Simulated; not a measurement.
# Br_O (−1) in a 80-atom cell of In2O3 (R-3c), part 2 of 2

How does the lattice of In2O3 (R-3c) respond to Br_O at charge −1, and which states lie at the filling edge? The model is a cell of 80 host atoms with 1 O taken out and 1 Br put in.

Plane-wave PAW DFT, r2SCAN; relaxation and single points of a defect supercell at fixed charge in a uniform background.

So far: The starting structure; Geometry, r2SCAN.

## Step 3: Levels and charges at this geometry

Level of this step: plane-wave PAW DFT, r2SCAN; single point of a charged defect supercell on the structure relaxed with r2SCAN; PAW set soft_1.

The relaxed structure is kept and the sampling changed to a 2×2×2 shifted mesh. This run also reports how far each state near the gap is spread.

The sampling is now a 2×2×2 shifted mesh.

qm1.point/input.yaml reads:

```yaml
crystal:
  checkpoint: "../qm1.relax.run"
  host: checkpoint
total_charge: -1
basis:
  ecutwfc: 500
  xc_grid: 2
hamiltonian:
  xc: r2scan
  pseudopotentials: { kind: paw, paw: { folder: soft_1 } }
kpoints:
  mp_grid: { grid: [2, 2, 2], shift: [0.5, 0.5, 0.5] }
scf:
  occupations: { method: fermi_dirac, width: 0.01 }
  max_iter: 100
output:
  forces: true
  eigenvalues: true
  charged_corrections:
    epsilon: [5.22, 5.22, 4.98]
    static_epsilon: [12.14, 12.14, 15.15]
    defect_position: [0.523294, 0.375, 0.726706]
  eigenstates: { localisation: true }
  populations: true
  band_densities: [{ bands: [v1, v1] }, { bands: [c1, c1] }]
  write_density: true
  write_potential: true
  volumetric_format: npy
  elf: true
checkpoint:
  read: "../qm1.relax.run"
  write: "../qm1.point.run"
  compress: false
  write_wavefunctions: false
  write_every: 100000
```

On the command line:

```
$ dft run input.yaml --threads 4 --pin off --max-ram 15073MiB --backend cpu --events-out ev --progress --plain --runs-dir out
```

Numbers of over 12 decimals in the logs are rounded to 6 here.

What it wrote:

```text
[...]
Warning: at least one further symmetry operation maps every atom of the structure, as the run holds it, onto an atom to within 2.12e-5 (fractional), and is not used: no operation is sought that the atoms, as the run holds them, miss by more than 2.00e-5, [...]
crystal.checkpoint: the structure is that of <dir>, a `relax` run, at its step 6: its result, under r2scan at a charge of -1 e; 80 atoms read, 0 with a starting moment; crystal.structure_sha256 for this input is
[...]
Crystal: 80 atoms, lattice volume = 1020.616 Å³
Basis set: ecut = 500 eV, 25859 PW (Γ), exchange–correlation on 180×180×180 points (8 copies of the dense FFT grid, shifted against one another)
Bands: 433, of which v1, the nominal top of the filled ones, is band 353 counted from 1 (352 counted from 0)
Symmetry: 1 space group operations
[...]
k-points: 4 of 8 (time reversal used)
[...]
Stability of the state it starts from, as read at its close in the unpolarized treatment: not read negative (Ritz values of 1 − χ₀K, real part plus size of imaginary part, from 1.1 to 2.0, by its mixing steps under no symmetry)
[...]
SCF iter   6: F=-209103.699781 eV  HF=-209103.699781 eV  |F-HF|=9.31e-10  |Δ(HF+E_count)|=   3.19e-8  Δρ=1.16e-6  dr2=1.17e-8  dr2_τ=9.38e-10  ethr=1.42e-11  ⟨swp⟩=9.8  Hψ=10803  notcnv=0
SCF 1 converged in 6 iterations: F = -209103.699781 eV  dr2 = 1.17e-8
[...]
SCF converged after 6 iterations
Free energy (F): -209103.699781 eV
[...]
Internal energy: -209103.699781 eV  (E = F + TS)
E sigma→0 (E₀):  -209103.699781 eV
Fermi energy:    12.219779 eV
[...]
--- Forces (eV/Å), atoms counted from 1 ---
  atom   1  In     0.00294956     0.00021775    -0.00341156
  atom   2  In     0.00107438    -0.00213449     0.00347888
  [... 3 atoms left out ...]
  atom   6  O     -0.00814646     0.02156222     0.00247155
  [... 4 atoms left out ...]
  atom  11  In     0.00331034     0.00222727    -0.01208777
  atom  12  In     0.00020162     0.00391591     0.01227952
  [... 5 atoms left out ...]
  atom  18  O      0.01536315     0.01450504    -0.00109306
  atom  19  O     -0.01837374     0.00367751     0.00169619
  [... 17 atoms left out ...]
  atom  37  O      0.02295575     0.00391413    -0.00270118
  atom  38  O      0.00516148     0.02064958     0.00101288
  [... 14 atoms left out ...]
  atom  53  In     0.00214728    -0.00367077    -0.00479194
  [... 1 atom left out ...]
  atom  55  Br    -0.00866575    -0.01504434     0.00013528
  [... 18 atoms left out ...]
  atom  74  In    -0.00448896    -0.00008042     0.00448612
  [... 6 atoms left out ...]
  max |Σ_I F_I| component: 4.93e-4 eV/Å
[...]
F Makov-Payne    = n/a  (the rows are of the electrons' constant alone; dft place-levels tells what screens the charge)
[...]
--- Band table (eV) ---
[...]
[... further k-points left out ...]
--- Löwdin populations: 80 sites ---
  site symbol       q [e]
     0     In     11.7727
     1     In     11.7825
  [... 3 atoms left out ...]
     5      O      6.7937
  [... 4 atoms left out ...]
    10     In     11.8543
    11     In     11.8543
  [... 5 atoms left out ...]
    17      O      6.7956
    18      O      6.7906
  [... 17 atoms left out ...]
    36      O      6.7937
    37      O      6.7956
  [... 14 atoms left out ...]
    52     In     11.8873
  [... 1 atom left out ...]
    54     Br      6.8803
  [... 18 atoms left out ...]
    73     In     11.8873
  [... 6 atoms left out ...]
  spilling = 0.003744 (of n_electrons = 706.000000)
--- Band densities, each state counted as filled ---
  window                                       electrons  max residual (eV)  cut levels
  bands: [v1, v1]                               2.000000             1.5e-9           0
  bands: [c1, c1]                               2.000000             9.0e-5           0
```

It took 93 s on 4 threads of Intel Xeon 6975P-C (Granite Rapids), shared host; peak memory 9.6 GiB.

Under r2SCAN at a 2×2×2 shifted mesh the largest force component on this structure is 0.02 eV/Å.

States next to the filling edge at the first k-point, on the run's own zero (eigenstates.tsv). The participation number counts the atoms that a state is spread over, of 80; bands count from 0.

```
spin  band  energy (eV)  occupation  participation  largest share on  share
both   347        8.626        2.00           46.3               O15   0.04
both   348        8.644        2.00           32.0               O47   0.07
both   349        8.657        2.00           41.4               O68   0.04
both   350        8.661        2.00           44.1               O30   0.04
both   351        8.686        2.00           29.4               O47   0.08
both   352       10.920        2.00           79.4              In11   0.02
both   353       12.737        0.00           79.2              In11   0.02
both   354       13.931        0.00           52.1              In11   0.06
both   355       14.011        0.00           67.9              In54   0.02
both   356       14.070        0.00           67.9              In33   0.03
both   357       14.140        0.00           60.9              In53   0.03
```

Under r2SCAN at the first k-point of a 2×2×2 shifted mesh, the highest filled state is spread over 79 of 80 atoms, and the lowest empty one, 1.82 eV above it, is spread over 79 of 80 atoms.

Löwdin populations of the atoms near the centre, and their excess over far atoms of the same element, which can also hold differences between inequivalent host sites (the log counts sites from 0):

```
atom  distance from the centre (Å)  electrons  excess
Br55                          0.24      6.880       -
In11                          2.47     11.854   0.081
In12                          2.48     11.854   0.081
In53                          2.61     11.887   0.114
In74                          2.61     11.887   0.114
  O6                          2.82      6.794   0.001
 O37                          2.82      6.794   0.001
 O18                          2.98      6.796   0.003
```

Smooth density of the highest filled band in the bc plane at fractional x = 0.523, through the centre, with atoms of O and In and Br within 0.45 Å of it.

Ten even steps from '0' (0.01 × 1e-2 Å⁻³) to '9' (3.01 × 1e-2 Å⁻³), each cell a mean:
```
000000000000000000000000000000000
000000000000001100000000000000000
000000000000011100000000000000100
000000000000001000000000000000100
001000000000000000011000000000000
001310000012110000023100000252000
000110000001011000001100000179400
000000000000111000000000000013300
011000000000001000000000000000000
100000000000000000000010000000000
110001000000000000010001000000000
011001000000000000000001000000000
000000000000000000000000000000000
000000000000011000000000000000000
000000000000111100000000000000110
000000000000011100000000000000110
000000000000000000010000000000000
000220000014410000023100000253000
000121000003871000001100000169400
010000000000131000000000000003310
000000000000000000000000000000000
100001000000000000000000000000000
110001100000000001100000000000000
011111100000000000110000000000000
```
Columns run along b (11.6 Å), rows up along c (11.6 Å). Atoms in or near the plane, at fractional coordinates: O at (0.12, 0.77), O at (0.62, 0.28), O at (0.63, 0.77), In at (0.08, 0.07), O at (0.38, 0.23), In at (0.07, 0.57), Br at (0.38, 0.70), In at (0.57, 0.08), O at (0.88, 0.23), O at (0.88, 0.73).

Smooth density of the lowest empty band in the bc plane at fractional x = 0.523, through the centre, with atoms of O and In and Br within 0.45 Å of it.

Ten steps, logarithmic in the rise over the least value, from '0' (0.02 × 1e-2 Å⁻³) to '9' (3.37 × 1e-2 Å⁻³), each cell a mean:
```
344444432222244444444433222223443
333333322222345543333333223334444
321122211112345543212222222344444
211111110000234432111122211223443
125531110234322221355312212343233
125764101355553101367631223688522
223554200256455411135541222699841
443322110035655422222322222257742
444442211002454323444433222101212
542344321100012113443444321111124
553234422111100013454345321112234
455544432222332222344444431112234
444444432233444332234444442222334
333333333334455542223344444333444
322233322234455542112233333344454
311112332112345531121133322234454
213432232124323432465323322343344
224664222257873222367632323688523
332455222248996223235532332699842
444322112224775234432211332257742
444443212221121134433322222212212
543244321112222344302443212221224
554344431111233445543443211122234
455555432111234444554443221122333
```
Columns run along b (11.6 Å), rows up along c (11.6 Å). Atoms in or near the plane, at fractional coordinates: O at (0.12, 0.77), O at (0.62, 0.28), O at (0.63, 0.77), In at (0.08, 0.07), O at (0.38, 0.23), In at (0.07, 0.57), Br at (0.38, 0.70), In at (0.57, 0.08), O at (0.88, 0.23), O at (0.88, 0.73).

Valence density in the bc plane at fractional x = 0.523, through the centre, with atoms of O and In and Br within 0.45 Å of it. It is the smooth field of the valence electrons, not physical close to the nuclei.

Ten steps, logarithmic in the rise over the least value, from '0' (0.0 e/Å³) to '9' (7.1 e/Å³), each cell a mean:
```
001123222244432000012222123443210
000001111123443210000111112344421
111000001112344321110000011235532
333310011233333223332100112333433
356653112455543223566421134664322
247875322456554323578753235898632
235776422355346432357763224799853
344444321245556543234543212368764
577642211113455543355432111123444
589973211111233333468753222111122
368985322221111111358875333321001
024665322333210000125675333443100
001233222334331000002343323444310
000011111134553200000112112244421
111000000123454321110000111234432
233221001223344333443110112233333
245653212356542224676421124554322
246776322468974223578752235798632
224676532358997422357653224699863
344455431125787544544443212368864
577643221111344446886421111123444
479974212211011236898632221101122
257886322332100013688742233310000
013565322444310000245542234432000
```
Columns run along b (11.6 Å), rows up along c (11.6 Å). Atoms in or near the plane, at fractional coordinates: O at (0.12, 0.77), O at (0.62, 0.28), O at (0.63, 0.77), In at (0.08, 0.07), O at (0.38, 0.23), In at (0.07, 0.57), Br at (0.38, 0.70), In at (0.57, 0.08), O at (0.88, 0.23), O at (0.88, 0.73).

## Step 4: Results

| Property | Result |
| --- | --- |
| charge | −1 |
| total moment | none, the run has no spin polarisation |
| energy gained in the first finished relaxation of this state as set up | 7.84 eV, from the randomly displaced start |
| largest displacement from the ideal sites | 0.48 Å |
| neighbours of Br55 | In 2.49, In 2.49, In 2.66, In 2.66, O 3.03, O 3.03, O 3.04, O 3.04, O 3.07, O 3.07 Å |
| move of Br55 off its site | 0.25 Å |
| highest filled state at the first k-point | spread over 79 of 80 atoms |
| lowest empty state at the first k-point | 1.82 eV above it, spread over 79 of 80 atoms |

In words: At charge −1 the cell relaxes by 7.84 eV from its start (a figure that depends in part on that start) in its first finished relaxation; after the last one (r2SCAN) atoms stand up to 0.48 Å from the ideal sites; at the first k-point the highest filled state is spread over 79 of 80 atoms and the lowest empty one lies 1.82 eV above it. The energy fell by 7.843 eV from the randomly displaced start; against the sites as typed, In74 ends farthest off, by 0.48 Å, once the mean shift is taken out. Keep in mind: r2SCAN makes the gap too small and tends to spread out bound carriers; spin–orbit coupling, which can matter with heavy atoms, is left out.

[Logs are printed without paths, hosts, clocks, repeated set-up lines and the standing remarks that a program may print on its own settings, such as how far it seeks lower states.]

[Hosts, paths, dates, database ids (printed as entryN), source tags and the programs' standing remarks are cut or masked in the printed files.]

[A defect's name tells the site on which it was built; relaxed atoms can leave that site.]

[For some hosts the program warned that the k-mesh of the response run may be too coarse for force constants and the static dielectric constant; such warnings are not shown here.]
